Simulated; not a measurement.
# Bilayer ZrHCl: surface electronic structure, part 2 of 4

How far below the vacuum do the levels of bilayer ZrHCl lie, and where along the normal do they sit?

DFT, r2SCAN, plane-wave PAW, default files, scalar-relativistic (the session's first sound run).

So far. Step 2 (The crystal that the slab is cut from): The DOS rests on a finite mesh, so a small value at the Fermi level is uncertain. At the Fermi level the DOS is 1.09 states/eV a cell, and on the broadened curves Zr 4d holds 89 % of the total there.

## Step 3: Relaxation

System of this step: ZrHCl. The cell holds 12 atoms: 4 Cl, 4 Zr and 4 H. Cell: a = 3.359 Å, b = 3.359 Å, c = 31.511 Å, α = 90.0°, β = 90.0°, γ = 120.0°. It derives from ZrHCl. How the cell was made: sheets cut from a layered crystal; 2 sheets. Regions: L1, 1 atom (1 Cl); L2, 1 atom (1 Zr); L3, 1 atom (1 H); rest, 9 atoms (3 H, 3 Zr and 3 Cl). Vacuum lies along c.

Levels and vacuum steps follow bond lengths, so the atoms are relaxed first. A dispersion term is on, which sets the spacing of the sheets.

The input, input.yaml:

```yaml
crystal:
  lattice:
    - [3.359188741, 0.0, 0.0]
    - [-1.679594371, 2.909142786, 0.0]
    - [0.0, 0.0, 31.5110890934]
  atoms:
    - { symbol: Cl, position: [0.666666667, 0.333333333, 0.76198855] }
    - { symbol: Zr, position: [0.333333333, 0.666666667, 0.705940241] }
    - { symbol: H, position: [0.666666667, 0.333333333, 0.676423399] }
    - { symbol: H, position: [0.333333333, 0.666666667, 0.640832377] }
    - { symbol: Zr, position: [0.666666667, 0.333333333, 0.611315534] }
    - { symbol: Cl, position: [0.333333333, 0.666666667, 0.555267225] }
    - { symbol: Cl, position: [0.666666667, 0.333333333, 0.444732775] }
    - { symbol: Zr, position: [0.333333333, 0.666666667, 0.388684466] }
    - { symbol: H, position: [0.666666667, 0.333333333, 0.359167623] }
    - { symbol: H, position: [0.333333333, 0.666666667, 0.323576601] }
    - { symbol: Zr, position: [0.666666667, 0.333333333, 0.294059759] }
    - { symbol: Cl, position: [0.333333333, 0.666666667, 0.23801145] }
kpoints:
  mp_grid: { grid: [12, 12, 1] }
scf:
  occupations: { method: fermi_dirac, width: 0.05 }
  n_extra_bands: 11
hamiltonian:
  xc: r2scan
  pseudopotentials: { kind: paw }
  dispersion: d3bj
output:
  forces: true
  write_potential: true
  volumetric_format: []
relax:
  f_tol: 0.03
  max_steps: 45
  cell: { fix: [c, alpha, beta] }
```

Run with:

```
$ dft run input.yaml --threads 4 --pin off --max-ram 12288MiB --backend cpu --events-out ev --progress --plain --runs-dir out
```

Numbers of over 12 decimals in the logs are rounded to 6 here.

Log:

```text
Warning: the engine holds no damping parameters fitted to this dispersion correction and functional, so the run takes those fitted to r2scan beside the three-body term, which d3bj leaves out (hamiltonian.dispersion, under Limitations)
[...]
Crystal: 12 atoms, lattice volume = 307.938 Å³
Basis set: ecut = 500 eV, 7759 PW (Γ), exchange–correlation on 100×100×960 points (64 copies of the dense FFT grid, shifted against one another)
Bands: 51, of which v1, the nominal top of the filled ones, is band 40 counted from 1 (39 counted from 0)
Symmetry: 12 space group operations
[...]
k-points: 19 of 144
[...]
SCF iter   1: F=—  HF=-21193.706928 eV  |F-HF|=—  |Δ(HF+E_count)|=         —  Δρ=6.29e-3  dr2=1.85e-1  dr2_τ=8.10e-2  ethr=1.77e-3  ⟨swp⟩=7.8  Hψ=4461  notcnv=0  defer=2
[...]
SCF iter   8: F=-21193.962062 eV  HF=-21193.962062 eV  |F-HF|=9.64e-9  |Δ(HF+E_count)|=   2.30e-7  Δρ=2.34e-6  dr2=2.66e-8  dr2_τ=2.25e-9  ethr=1.25e-10  ⟨swp⟩=11.4  Hψ=7547  notcnv=0
SCF 1 converged in 8 iterations: F = -21193.962062 eV  dr2 = 2.66e-8
[...]
relax step   1: F+E_penalty+E_count = -21193.96206156 eV  Δ(F+E_penalty+E_count) = +0.000e0 eV  max|allowed force component| = 1.047e-1 eV/Å  Δτ_max = 0.0000 Å  P = -1.374 GPa  Ω = 307.938 Å³  fix = [c, alpha, beta]  reactions: c -1.095 GPa  (8 SCF iters, dr2 threshold 1.00e-7 eV, accepted)
Crystal: 12 atoms, lattice volume = 288.189 Å³
Basis set: ecut = 500 eV, 7225 PW (Γ), exchange–correlation on 100×100×960 points (64 copies of the dense FFT grid, shifted against one another)
[...]
iter 1 solved again at ethr=6.46e-4 eV; its pass at ethr=3.10e-3 eV (dr2=5.16e-1 eV) is discarded
[...]
SCF iter   7: F=-21193.832701 eV  HF=-21193.832700 eV  |F-HF|=1.05e-6  |Δ(HF+E_count)|=   4.46e-6  Δρ=2.00e-5  dr2=8.48e-7  dr2_τ=1.17e-7  ethr=1.50e-9  ⟨swp⟩=10.9  Hψ=9069  notcnv=0
SCF 2 converged in 7 iterations: F = -21193.832701 eV  dr2 = 8.48e-7
relax step   2: F+E_penalty+E_count = -21193.83270066 eV  Δ(F+E_penalty+E_count) = +1.294e-1 eV  max|allowed force component| = 6.300e-1 eV/Å  Δτ_max = 0.1755 Å  P = +2.782 GPa  Ω = 288.189 Å³  energy of the carried Pulay correction = +3.982e-3 eV  fix = [c, alpha, beta]  (7 SCF iters, dr2 threshold 1.20e-6 eV, rejected (line search))
Crystal: 12 atoms, lattice volume = 301.787 Å³
Basis set: ecut = 500 eV, 7591 PW (Γ), exchange–correlation on 100×100×960 points (64 copies of the dense FFT grid, shifted against one another)
[...]
SCF iter  11: F=-21194.006443 eV  HF=-21194.006443 eV  |F-HF|=7.28e-11  |Δ(HF+E_count)|=  9.46e-11  Δρ=5.35e-8  dr2=5.37e-12  dr2_τ=4.88e-13  ethr=1.00e-12  ⟨swp⟩=7.3  Hψ=4998  notcnv=0
SCF 3 converged in 11 iterations: F = -21194.006443 eV  dr2 = 5.37e-12
relax step   3: F+E_penalty+E_count = -21194.00644325 eV  Δ(F+E_penalty+E_count) = -4.438e-2 eV  max|allowed force component| = 5.347e-2 eV/Å  Δτ_max = 0.0855 Å  P = -0.274 GPa  Ω = 301.787 Å³  energy of the carried Pulay correction = +1.212e-3 eV  fix = [c, alpha, beta]  reactions: c -0.536 GPa  (11 SCF iters, accepted)
[...]
relax step   4: F+E_penalty+E_count = -21194.01550048 eV  Δ(F+E_penalty+E_count) = -9.057e-3 eV  max|allowed force component| = 7.149e-2 eV/Å  Δτ_max = 0.0975 Å  P = +0.064 GPa  Ω = 300.986 Å³  energy of the carried Pulay correction = +1.372e-3 eV  fix = [c, alpha, beta]  reactions: c -0.136 GPa  (7 SCF iters, dr2 threshold 1.79e-7 eV, accepted)
[...]
relax step   5: F+E_penalty+E_count = -21194.01726465 eV  Δ(F+E_penalty+E_count) = -1.764e-3 eV  max|allowed force component| = 1.453e-2 eV/Å  Δτ_max = 0.0283 Å  P = -0.011 GPa  Ω = 301.752 Å³  energy of the carried Pulay correction = +1.219e-3 eV  fix = [c, alpha, beta]  reactions: c -0.060 GPa  (6 SCF iters, dr2 threshold 3.19e-7 eV, accepted)
[...]
relax step   6: F+E_penalty+E_count = -21194.01748637 eV  Δ(F+E_penalty+E_count) = -2.217e-4 eV  max|allowed force component| = 8.524e-3 eV/Å  Δτ_max = 0.0307 Å  P = +0.020 GPa  Ω = 301.746 Å³  energy of the carried Pulay correction = +1.221e-3 eV  fix = [c, alpha, beta]  reactions: c +0.003 GPa  (9 SCF iters, accepted)
[...]
SCF iter   4: F=-21194.016283 eV  HF=-21194.016283 eV  |F-HF|=4.26e-10  |Δ(HF+E_count)|=  8.37e-11  Δρ=1.65e-7  dr2=4.68e-11  dr2_τ=1.33e-11  ethr=1.00e-12  ⟨swp⟩=10.3  Hψ=6813  notcnv=0
SCF 7 converged in 4 iterations: F = -21194.016283 eV  dr2 = 4.68e-11
relax step   7: F+E_penalty+E_count = -21194.01628277 eV  Δ(F+E_penalty+E_count) = +1.204e-3 eV  max|allowed force component| = 8.503e-3 eV/Å  Δτ_max = 0.0000 Å  P = +0.019 GPa  Ω = 301.746 Å³  fix = [c, alpha, beta]  reactions: c +0.001 GPa  stress off target by 2.74e-2 GPa on what of the cell is left free  SCF on the basis re-selected at this cell (its energy is not comparable with the rows above)  (4 SCF iters)
basis re-selected at this cell: Δ(F+E_penalty+E_count) = +1.204e-3 eV, ΔP = -0.001 GPa vs the last step (what re-selecting the basis moved, of the pressure what is left beyond the Pulay correction that the steps carried, after the strain that the cell walked since its last selection, with what the two solves' SCF thresholds leave and, on support functions, any second-order correction that the steps lacked; it is no m [...]
WARN: The output density's exchange-correlation potential varies sharply where the density is thin. Do not read a vacuum level from v_tot or v_xc, or from such a field of the output density. On a cell that repeats whose density bears no net charge and no dipole along the vacuum's axis use v_es (v_loc + v_h of the components); under efield.dipole_correction with no amplitude use v_es + v_field, which holds any externa [...]
SCF converged after 4 iterations
Free energy (F): -21194.016283 eV
[...]
Internal energy: -21193.991814 eV  (E = F + TS)
E sigma→0 (E₀):  -21194.004048 eV
Entropy (-TS):   -0.024469 eV (-2.039 meV/atom)
Fermi energy:    4.995809 eV
[...]
--- Forces (eV/Å), atoms counted from 1 ---
  atom   1  Cl     0.00000000     0.00000000     0.00216692
  atom   2  Zr     0.00000000     0.00000000    -0.00183094
  atom   3  H      0.00000000     0.00000000    -0.00430263
  atom   4  H     -0.00000000    -0.00000000     0.00150567
  atom   5  Zr    -0.00000000    -0.00000000     0.00272053
  atom   6  Cl    -0.00000000    -0.00000000     0.00850256
  atom   7  Cl     0.00000000     0.00000000    -0.00850256
  atom   8  Zr     0.00000000     0.00000000    -0.00272053
  atom   9  H      0.00000000     0.00000000    -0.00150567
  atom  10  H     -0.00000000    -0.00000000     0.00430263
  atom  11  Zr    -0.00000000    -0.00000000     0.00183094
  atom  12  Cl    -0.00000000    -0.00000000    -0.00216692
  max |Σ_I F_I| component: 5.20e-18 eV/Å
--- Stress (GPa, compression-positive) ---
        0.027365      -0.000000       0.000000
        0.000000       0.027365      -0.000000
        0.000000      -0.000000       0.001483
  P = ⅓ Tr σ = 0.0187 GPa (0.187 kbar)
--- Band table (eV; the first three rows and the last of 19) ---
  k-point 0: bands = [... 36 lower, 3.7201, 3.8475, 5.3174, 5.3174, 5.3257, 5.3257, 5.5363, 5.5363, ... 7 higher]
  k-point 1: bands = [... 36 lower, 3.7691, 3.8664, 4.9576, 4.9699, 5.3767, 5.3825, 5.3887, 5.3897, ... 7 higher]
  k-point 2: bands = [... 36 lower, 3.7873, 3.8013, 4.3176, 4.3483, 5.2203, 5.2986, 5.6119, 5.6149, ... 7 higher]
  k-point 18: bands = [... 36 lower, 3.0078, 3.0137, 5.0764, 5.0908, 5.6362, 5.7417, 7.1771, 7.2277, ... 7 higher]
--- Relaxed structure (6 steps of the walk, 5 accepted, 1 SCFs on fresh bases) ---
  F+E_penalty+E_count = -21194.01628277 eV   max|allowed force component| = 8.503e-3 eV/Å   (the final SCF, on the basis selected at the relaxed cell)
  cell:  # Å, volume = 301.7458 Å³
    - [3.325244, 2.857580721590757e-10, 0]
    - [-1.662622, 2.879746, 0]
    - [0, 0, 31.5110890934]
  atoms:
    - { symbol: Cl, position: [0.666667, 0.333333, 0.754661] }
    - { symbol: Zr, position: [0.333333, 0.666667, 0.698582] }
    - { symbol: H, position: [0.666667, 0.333333, 0.669335] }
    - { symbol: H, position: [0.333333, 0.666667, 0.633702] }
    - { symbol: Zr, position: [0.666667, 0.333333, 0.604412] }
    - { symbol: Cl, position: [0.333333, 0.666667, 0.548457] }
    - { symbol: Cl, position: [0.666667, 0.333333, 0.451543] }
    - { symbol: Zr, position: [0.333333, 0.666667, 0.395588] }
    - { symbol: H, position: [0.666667, 0.333333, 0.366298] }
    - { symbol: H, position: [0.333333, 0.666667, 0.330665] }
    - { symbol: Zr, position: [0.666667, 0.333333, 0.301418] }
    - { symbol: Cl, position: [0.333333, 0.666667, 0.245339] }
```

Elapsed: 60 s, on 4 threads of Intel Xeon Platinum 8488C (Sapphire Rapids), shared host; peak memory 1.5 GiB.

Relaxation path:

```csv
step,energy less that of the first step (eV),largest force component (eV/Å),pressure (GPa),volume (Å³)
1,0.0000,0.1047,-1.37,307.94
2,0.1294,0.6300,2.78,288.19
3,-0.0444,0.0535,-0.27,301.79
4,-0.0534,0.0715,0.06,300.99
5,-0.0552,0.0145,-0.01,301.75
6,-0.0554,0.0085,0.02,301.75
7*,-0.0542,0.0085,0.02,301.75
```

Relaxation steps marked * repeat the geometry before them on a plane-wave basis chosen anew for their cell, so energy and pressure can jump there. Relaxation step 2 was tried and not accepted.

Forces are held to the 12 operations that the run works with; a distortion that breaks them can't arise in this run.

```csv
cell as run,before,after,change
a (Å),3.359,3.325,-1.0 %
b (Å),3.359,3.325,-1.0 %
```

The atoms that moved most (Å, along periodic axes as changes of fractional coordinates times the final cell, across vacuum about the mean position):

```csv
atom,dx,dy,dz,length
Zr2,0.000,0.000,-0.232,0.232
Zr11,0.000,0.000,0.232,0.232
Cl12,0.000,0.000,0.231,0.231
Cl1,0.000,0.000,-0.231,0.231
H4,0.000,0.000,-0.225,0.225
H9,0.000,0.000,0.225,0.225
H10,0.000,0.000,0.223,0.223
H3,0.000,0.000,-0.223,0.223
```

Final coordinates:

```cif
data_structure
_symmetry_space_group_name_H-M 'P 1'
_symmetry_Int_Tables_number 1
_cell_length_a 3.3252
_cell_length_b 3.3252
_cell_length_c 31.5111
_cell_angle_alpha 90.000
_cell_angle_beta 90.000
_cell_angle_gamma 120.000
_cell_volume 301.75
loop_
_atom_site_label
_atom_site_type_symbol
_atom_site_fract_x
_atom_site_fract_y
_atom_site_fract_z
_atom_site_occupancy
Cl1 Cl 0.66667 0.33333 0.75466 1
Zr2 Zr 0.33333 0.66667 0.69858 1
H3 H 0.66667 0.33333 0.66933 1
H4 H 0.33333 0.66667 0.63370 1
Zr5 Zr 0.66667 0.33333 0.60441 1
Cl6 Cl 0.33333 0.66667 0.54846 1
Cl7 Cl 0.66667 0.33333 0.45154 1
Zr8 Zr 0.33333 0.66667 0.39559 1
H9 H 0.66667 0.33333 0.36630 1
H10 H 0.33333 0.66667 0.33067 1
Zr11 Zr 0.66667 0.33333 0.30142 1
Cl12 Cl 0.33333 0.66667 0.24534 1
```

Numbers from this step:

```
free energy               : -21194.0163 eV
energy at zero smearing   : -21194.0040 eV
smearing term TS          : 0.02447 eV
Fermi energy              : 4.996 eV
pressure                  : 0.01874 GPa
work function, upper face : 3.944 eV
work function, lower face : 3.944 eV
```

The relaxation ends with a largest force component of 0.0085 eV/Å.

## Step 4: Layer-resolved bands, DOS and potential

This is the main run. States are solved along the surface zone's path and weighed by where they lie along the normal, since photoemission sees the top layers.

The input, input.yaml:

```yaml
crystal:
  lattice:
    - [3.3252444008, 3.0e-10, 0.0]
    - [-1.6626222007, 2.8797461248, 0.0]
    - [0.0, 0.0, 31.5110890934]
  atoms:
    - { symbol: Cl, position: [0.6666666667, 0.3333333333, 0.7546614336] }
    - { symbol: Zr, position: [0.3333333333, 0.6666666667, 0.698581805] }
    - { symbol: H, position: [0.6666666667, 0.3333333333, 0.6693345811] }
    - { symbol: H, position: [0.3333333333, 0.6666666667, 0.6337021185] }
    - { symbol: Zr, position: [0.6666666667, 0.3333333333, 0.6044117061] }
    - { symbol: Cl, position: [0.3333333333, 0.6666666667, 0.5484566576] }
    - { symbol: Cl, position: [0.6666666667, 0.3333333333, 0.4515433424] }
    - { symbol: Zr, position: [0.3333333333, 0.6666666667, 0.3955882939] }
    - { symbol: H, position: [0.6666666667, 0.3333333333, 0.3662978815] }
    - { symbol: H, position: [0.3333333333, 0.6666666667, 0.3306654189] }
    - { symbol: Zr, position: [0.6666666667, 0.3333333333, 0.301418195] }
    - { symbol: Cl, position: [0.3333333333, 0.6666666667, 0.2453385664] }
kpoints:
  mp_grid: { grid: [12, 12, 1] }
scf:
  occupations: { method: fermi_dirac, width: 0.05 }
  n_extra_bands: 11
hamiltonian:
  xc: r2scan
  pseudopotentials: { kind: paw }
output:
  forces: true
  write_potential: true
  volumetric_format: []
  efg: { contact_densities: true }
  dos:
    projected: true
    de: 0.05
    e_range: [-30, 12]
    method: { smearing: { sigma: 0.15, scheme: gaussian } }
  eigenstates:
    kpoints:
      - [0.33333333, 0.33333333, 0.0]
      - [0.3125, 0.3125, 0.0]
      - [0.29166667, 0.29166667, 0.0]
      - [0.27083333, 0.27083333, 0.0]
      - [0.25, 0.25, 0.0]
      - [0.22916667, 0.22916667, 0.0]
      # [... 30 more points ...]
      - [0.375, 0.25, 0.0]
      - [0.35416667, 0.29166667, 0.0]
    e_range: [-8.0, 4.0]
    unfold:
      supercell_matrix: [[1, 0, 0], [0, 1, 0], [0, 0, 1]]
      layers:
        axis: 3
        edges: [0.118399, 0.316041, 0.429296, 0.570704, 0.683957, 0.8816]
```

Log:

```text
[...]
Crystal: 12 atoms, lattice volume = 301.746 Å³
Basis set: ecut = 500 eV, 7591 PW (Γ), exchange–correlation on 100×100×960 points (64 copies of the dense FFT grid, shifted against one another)
Bands: 51, of which v1, the nominal top of the filled ones, is band 40 counted from 1 (39 counted from 0)
Symmetry: 12 space group operations
[...]
k-points: 19 of 144
[...]
SCF iter   1: F=—  HF=-21192.343951 eV  |F-HF|=—  |Δ(HF+E_count)|=         —  Δρ=6.40e-3  dr2=1.88e-1  dr2_τ=8.73e-2  ethr=1.77e-3  ⟨swp⟩=7.8  Hψ=4528  notcnv=0  defer=6
[...]
SCF iter   8: F=-21192.613289 eV  HF=-21192.613289 eV  |F-HF|=7.21e-9  |Δ(HF+E_count)|=   2.01e-7  Δρ=2.75e-6  dr2=3.22e-8  dr2_τ=2.23e-9  ethr=1.25e-10  ⟨swp⟩=19.5  Hψ=8821  notcnv=0
SCF 1 converged in 8 iterations: F = -21192.613289 eV  dr2 = 3.22e-8
[...]
NSCF: frozen V_eff on 38 k-points
[...]
SCF converged after 8 iterations
Free energy (F): -21192.613289 eV
[...]
Internal energy: -21192.588820 eV  (E = F + TS)
E sigma→0 (E₀):  -21192.601055 eV
Entropy (-TS):   -0.024469 eV (-2.039 meV/atom)
Fermi energy:    4.995825 eV
[...]
--- Forces (eV/Å), atoms counted from 1 ---
  atom   1  Cl     0.00000000    -0.00000000     0.03973914
  atom   2  Zr    -0.00000000    -0.00000000     0.03276744
  atom   3  H      0.00000000    -0.00000000    -0.00138319
  atom   4  H      0.00000000     0.00000000     0.00132951
  atom   5  Zr     0.00000000     0.00000000     0.01078290
  atom   6  Cl    -0.00000000     0.00000000     0.00650999
  atom   7  Cl    -0.00000000    -0.00000000    -0.00650999
  atom   8  Zr    -0.00000000    -0.00000000    -0.01078290
  atom   9  H     -0.00000000    -0.00000000    -0.00132951
  atom  10  H      0.00000000     0.00000000     0.00138319
  atom  11  Zr     0.00000000     0.00000000    -0.03276744
  atom  12  Cl    -0.00000000     0.00000000    -0.03973914
  max |Σ_I F_I| component: 2.57e-17 eV/Å
[...]
atom   1  Cl V_zz =    +0.931209   η = 0.0000   by run symmetry: allowed
            electrostatic potential = -1771.755260 V   contact ρ = 24061.300302 e/Å³
  atom   2  Zr V_zz =    +3.184168   η = 0.0000   by run symmetry: allowed
            electrostatic potential = -5916.471289 V   contact ρ = 490149.772382 e/Å³
  atom   3  H  V_zz =    +0.299651   η = 0.0000   by run symmetry: allowed
            electrostatic potential = -38.954990 V   contact ρ = 2.936655 e/Å³
  atom   4  H  V_zz =    +0.302049   η = 0.0000   by run symmetry: allowed
            electrostatic potential = -38.957181 V   contact ρ = 2.936857 e/Å³
  atom   5  Zr V_zz =    +3.208656   η = 0.0000   by run symmetry: allowed
            electrostatic potential = -5916.478954 V   contact ρ = 490149.732983 e/Å³
  atom   6  Cl V_zz =    +0.756447   η = 0.0000   by run symmetry: allowed
            electrostatic potential = -1771.746961 V   contact ρ = 24061.468348 e/Å³
  atom   7  Cl V_zz =    +0.756447   η = 0.0000   by run symmetry: allowed
            electrostatic potential = -1771.746961 V   contact ρ = 24061.468348 e/Å³
  atom   8  Zr V_zz =    +3.208656   η = 0.0000   by run symmetry: allowed
            electrostatic potential = -5916.478954 V   contact ρ = 490149.732983 e/Å³
  atom   9  H  V_zz =    +0.302049   η = 0.0000   by run symmetry: allowed
            electrostatic potential = -38.957181 V   contact ρ = 2.936857 e/Å³
  atom  10  H  V_zz =    +0.299651   η = 0.0000   by run symmetry: allowed
            electrostatic potential = -38.954990 V   contact ρ = 2.936655 e/Å³
  atom  11  Zr V_zz =    +3.184168   η = 0.0000   by run symmetry: allowed
            electrostatic potential = -5916.471289 V   contact ρ = 490149.772382 e/Å³
  atom  12  Cl V_zz =    +0.931209   η = 0.0000   by run symmetry: allowed
            electrostatic potential = -1771.755260 V   contact ρ = 24061.300302 e/Å³
--- Band table (eV; the first three rows and the last of 19) ---
  k-point 0: bands = [... 36 lower, 3.7201, 3.8475, 5.3174, 5.3174, 5.3257, 5.3257, 5.5364, 5.5364, ... 7 higher]
  k-point 1: bands = [... 36 lower, 3.7691, 3.8664, 4.9576, 4.9699, 5.3767, 5.3826, 5.3888, 5.3898, ... 7 higher]
  k-point 2: bands = [... 36 lower, 3.7873, 3.8013, 4.3176, 4.3483, 5.2203, 5.2986, 5.6119, 5.6150, ... 7 higher]
  k-point 18: bands = [... 36 lower, 3.0078, 3.0137, 5.0764, 5.0908, 5.6362, 5.7417, 7.1771, 7.2277, ... 7 higher]
```

Run time: 19 s. Hardware: 4 threads; peak memory 1.5 GiB.

This step gave:

```
free energy                                    : -21192.6133 eV
energy at zero smearing                        : -21192.6011 eV
share of occupied states in no projected shell : 0.0062 of the occupied states in the window
DOS at the Fermi level                         : 2.894 states/eV/cell
```

A(k,E), total over k along the path and E. Zero: Fermi level.

Ten even steps from '0' (0.2 eV⁻¹) to '9' (10.7 eV⁻¹), each cell a mean:
```
532222123333333333433321112446
122111221100000012213111000111
001222233210000122242222210000
222111012444443333310000012222
211122111246776432100000000112
122100122332112210000000000121
000121122210001221000000012100
000001222222122223222222210000
000011221101110012221111100000
222211000000000000012222222222
000000000000000000000000000000
000000000000000000000000000000
000000000000000000000000000000
000000000000000000000000000000
000000001234443211000000000000
000001245689999765421110000000
111245555542223554566554431111
455554344311111233334555676554
445543343211111123222222335544
665444431100000012443333444666
875544221100000112244322223468
233431001111111111011222233432
```
Columns: k along the path (Å⁻¹) from 0 to 2.98; rows upwards: E (eV) from -7.7 to 2.34.

[end of part 2 of 4]

[Logs are printed without paths, hosts, clocks, repeated set-up lines and the standing remarks that a program may print on its own settings, such as how far it seeks lower states.]

[Hosts, paths, dates, database ids (printed as entryN), source tags and the programs' standing remarks are cut or masked in the printed files.]

[Maps of the electrostatic potential energy from the program leave out the sawtooth potential of an applied field or a dipole correction, so their vacuum need not be flat; work functions include it.]
